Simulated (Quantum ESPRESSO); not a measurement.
# ZnS (F-43m): potentials for phonons, part 3 of 3

Wanted: the same phonon run on ZnS (F-43m) at several levels.

Quantum ESPRESSO 7.5; DFT LDA, scalar-relativistic, plane waves, JTH PAW pseudopotentials.

So far, mean static dielectric tensor (ions relaxed, fixed cell): step 6 (modes with the sum rule) 8.98.

The database entry behind the starting cell differs from later determinations by our own check (about 0.1 % short), so it need not match the best structure at ambient conditions.

### Step 10. Linear response at Γ, LDA, PseudoDojo NC

Level of this step: DFT LDA, scalar-relativistic, plane waves, PseudoDojo norm-conserving pseudopotentials (Quantum ESPRESSO).

It starts from a fresh copy of the ground state of step 9.

Input file ph.in:

```
phonons
&INPUTPH
  prefix = 'x'
  outdir = './tmp'
  fildyn = 'g.dyn'
  tr2_ph = 1.0d-18
  epsil  = .true.
/
0.000000000000 0.000000000000 0.000000000000
```

The run is started by

```sh
> OMP_NUM_THREADS=1 mpirun -n 4 ph.x -nk 4 -in ph.in > ph.out
```

The program printed:

```text
[banners, grids, parts of the stress and lines that vanish by symmetry left out]
[banner, memory and clock lines left out]
Program PHONON v.7.5

[...]
Exchange-correlation= PW
                           (   1   4   0   0   0   0   0)
[...]
kinetic-energy cut-off    =      76.0000  Ry
     charge density cut-off    =     304.0000  Ry
     convergence threshold     =      1.0E-18
[...]
Exchange-correlation= PW
                           (   1   4   0   0   0   0   0)
[...]
q = (   0.0000000   0.0000000   0.0000000 )
     25 Sym.Ops. (with q -> -q+G )
     G cutoff =  384.6081  (  22227 G-vectors)     FFT grid: ( 40, 40, 40)
     number of k points=    29
[...]
Mode symmetry, T_d (-43m)  point group:
[...]
Dielectric constant
[...]
End of electric fields calculation
          Dielectric constant in cartesian axis
          (       6.344790088      -0.000000000      -0.000000000 )
[...]
Ey  (        0.00000        1.90430        0.00000 )
      Ez  (       -0.00000        0.00000        1.90430 )
           atom    2  S     Mean Z*:       -1.92198
      Ex  (       -1.92198       -0.00000       -0.00000 )
      Ey  (       -0.00000       -1.92198       -0.00000 )
      Ez  (       -0.00000       -0.00000       -1.92198 )
          Effective charges Sum: Mean:       -0.01768
[...]
Effective charges (d Force / dE) in cartesian axis with asr applied:
           atom    1  Zn    Mean Z*:        1.91314
[...]
atom    2  S     Mean Z*:       -1.91314
[...]
q = (    0.000000000   0.000000000   0.000000000 )
[...]
freq (    1) =      -0.086569 [THz] =      -2.887627 [cm-1]
     freq (    2) =      -0.086569 [THz] =      -2.887627 [cm-1]
     freq (    3) =      -0.086569 [THz] =      -2.887627 [cm-1]
     freq (    4) =       8.803329 [THz] =     293.647460 [cm-1]
     freq (    5) =       8.803329 [THz] =     293.647460 [cm-1]
     freq (    6) =       8.803329 [THz] =     293.647460 [cm-1]
[...]
Mode symmetry, T_d (-43m)  point group:
     freq (   1-   3) =         -2.9  [cm-1]   --> T_2  G_15 P_4   I+R
     freq (   4-   6) =        293.6  [cm-1]   --> T_2  G_15 P_4   I+R
```

The job ended after 3 min (4 MPI ranks of Arm Neoverse V2, shared host; 12 min of CPU time).

Numbers from this step:

| Quantity | Value |
| --- | --- |
| miss of the charge sum rule | 0.01768 e |
| largest acoustic frequency at the zone centre before the sum rule | -2.89 cm⁻¹ |
| highest optical zone-centre mode (no LO-TO term) | 293.6 cm⁻¹ |
| lowest optical zone-centre mode | 293.6 cm⁻¹ |
| mean high-frequency dielectric constant | 6.345 |
| largest Born charge in size (third of the trace) | 1.922 e |

Born charge (rows field, columns displacement), before the sum rule (e), principal values of the symmetric part by kind of site:

```
atom  atoms with these values    low  middle   high   mean
 Zn1                        1   1.90    1.90   1.90   1.90
  S2                        1  -1.92   -1.92  -1.92  -1.92
```

In full for S2:

```
-1.92  0.00  0.00
 0.00 -1.92  0.00
 0.00  0.00 -1.92
```

The acoustic modes at Γ come out as far as 2.9 cm⁻¹ from zero, where they should vanish, a small numerical error; the Born charges miss their sum rule by 0.018 e, which is good.

### Step 11. Zone-centre analysis, LDA, PseudoDojo NC

Input file dynmat.in:

```
&INPUT
  fildyn = 'g.dyn'
  asr    = 'simple'
  fileig = 'dynmat.eig'
  lperm  = .true.
/
```

The run is started by

```sh
> dynmat.x -in dynmat.in > dynmat.out
```

The program printed:

```text
[banners, grids, parts of the stress and lines that vanish by symmetry left out]
[banner, memory and clock lines left out]
Program DYNMAT v.7.5

     Reading Dynamical Matrix from file g.dyn
     ...Force constants read
     ...epsilon and Z* read
     A direction for q was not specified:TO-LO splitting will be absent

     Polarizability (A^3 units)
     multiply by 0.359506 for Clausius-Mossotti correction
        15.731352   -0.000000   -0.000000
        -0.000000   15.731352    0.000000
[...]
IR activities are in (D/A)^2/amu units

# mode   [cm-1]    [THz]      IR
    1     -0.00   -0.0000    0.0000
    2     -0.00   -0.0000    0.0000
    3      0.00    0.0000    0.0000
    4    293.65    8.8035    3.9255
    5    293.65    8.8035    3.9255
    6    293.65    8.8035    3.9255

Electronic dielectric permittivity tensor (relative, adimensional)
[...]
... with zone-center polar mode contributions
[...]
0.000000    8.969774    0.000000
        -0.000000    0.000000    8.969774
```

It took 0.47 s on 1 thread.

This step gave:

| Property | Result |
| --- | --- |
| mean static dielectric constant | 8.970 |

Unit eigenvectors of the mass-weighted matrix after the sum rule; no LO-TO term. Modes at Γ, with each element's share of the kinetic energy:

| mode | frequency (cm⁻¹) | symmetry | Zn % | S % |
| --- | --- | --- | --- | --- |
| 1 | 0.0 | acoustic | 67 | 33 |
| 2 | 0.0 | acoustic | 67 | 33 |
| 3 | 0.0 | acoustic | 67 | 33 |
| 4 | 293.6 | T2 | 33 | 67 |
| 5 | 293.6 | T2 | 33 | 67 |
| 6 | 293.6 | T2 | 33 | 67 |

With LDA and PseudoDojo NC the highest optical mode lies at 294 cm⁻¹, +0.8 % from the first level, in a cell 0.3 % smaller.

### Step 12. Modes along a direction of q (0 0 1)

Input file dynmat.in:

```
&INPUT
  fildyn = 'g.dyn'
  asr    = 'simple'
  fileig = 'dynmat.eig'
  q(1)   = 0.0
  q(2)   = 0.0
  q(3)   = 1.0
/
```

The run is started by

```sh
> dynmat.x -in dynmat.in > dynmat.out
```

The program printed:

```text
[banner, memory and clock lines left out]
Program DYNMAT v.7.5

     Reading Dynamical Matrix from file g.dyn
     ...Force constants read
     ...epsilon and Z* read

     Polarizability (A^3 units)
     multiply by 0.359506 for Clausius-Mossotti correction
        15.731352   -0.000000   -0.000000
        -0.000000   15.731352    0.000000
        -0.000000    0.000000   15.731352

     IR activities are in (D/A)^2/amu units

# mode   [cm-1]    [THz]      IR
    1     -0.00   -0.0000    0.0000
    2     -0.00   -0.0000    0.0000
    3      0.00    0.0000    0.0000
    4    293.65    8.8035    3.9255
    5    293.65    8.8035    3.9255
    6    349.16   10.4674    3.9255
```

Run time: 0.47 s. Hardware: 1 thread.

This step gave:

| Quantity | Value |
| --- | --- |
| highest mode moved by the LO-TO term | 349.2 cm⁻¹ |

Zone-centre frequencies as printed; negative means imaginary. Modes:

```csv
mode,frequency (cm⁻¹)
1,0
2,0
3,0
4,293.6
5,293.6
6,349.2
```

The field moves one mode, from 294 to 349 cm⁻¹; the others stay.

### Step 13. The ladder

Simple sum rule. Levels:

| functional | potentials | ecutwfc (Ry) | k mesh | volume (Å³/atom) | pressure (GPa) | gap (eV) | optical mode 1 (cm⁻¹) | optical mode 2 (cm⁻¹) | optical mode 3 (cm⁻¹) | mean ε∞ | CPU time (s) |
| --- | --- | --- | --- | --- | --- | --- | --- | --- | --- | --- | --- |
| LDA | JTH PAW | 50 | 8x8x8 | 18.55 | 0 | 2.121 | 291.3 | 291.3 | 291.3 | 6.311 | 230.4 |
| LDA | PseudoDojo norm-conserving | 76 | 8x8x8 | 18.49 | -0.02 | 2.145 | 293.6 | 293.6 | 293.6 | 6.345 | 749.5 |

### Step 14. Outcome

```json
{
  "space group after relaxation": "F-43m",
  "volume per atom": "18.5 Å³",
  "gap on the k-mesh": "2.12 eV",
  "highest optical zone-centre mode (no LO-TO term)": "291.3 cm⁻¹",
  "highest mode moved by the LO-TO term": "347.6 cm⁻¹",
  "mean high-frequency dielectric constant": "6.31",
  "largest Born charge in size (third of the trace)": "1.93 e",
  "mean static dielectric constant": "8.98",
  "imaginary optical modes at the zone centre, first level (no q mesh in this session)": "none",
  "highest listed optical mode, LDA with JTH PAW": "291.3 cm⁻¹",
  "highest listed optical mode, LDA with PseudoDojo NC": "293.6 cm⁻¹"
}
```

What this shows: Counted from their means, the levels span 0.3 % in volume and 0.8 % in the highest listed mode, with one functional throughout. Left out of this account: PBE with JTH PAW, since it is gradient-corrected and no frozen-mode check or second program bears its response out. What is said of the levels holds for those shown. At the LDA level the optical modes of ZnS (F-43m) at the zone centre (no LO-TO term) lie at 291 cm⁻¹. Along the directions run, the highest mode that the macroscopic field moves lies at 348 cm⁻¹. Lattice motion raises the mean dielectric constant from 6.311 to 8.983. The Born charge of Zn is 1.906 e against a formal charge of +2, close to the ionic value. The Lyddane-Sachs-Teller relation holds: (ωLO/ωTO)² is 1.42 and ε₀/ε∞ is 1.42. These are harmonic frequencies at zero temperature: anharmonic shifts and linewidths and thermal expansion are left out.

[Host names and launcher messages were left out of these logs when they were recorded.]

[Logs are printed without paths, hosts, clocks, repeated set-up lines and the standing remarks that a program may print on its own settings, such as how far it seeks lower states.]

[Hosts, paths, dates, database ids (printed as entryN), source tags and the programs' standing remarks are cut or masked in the printed files.]
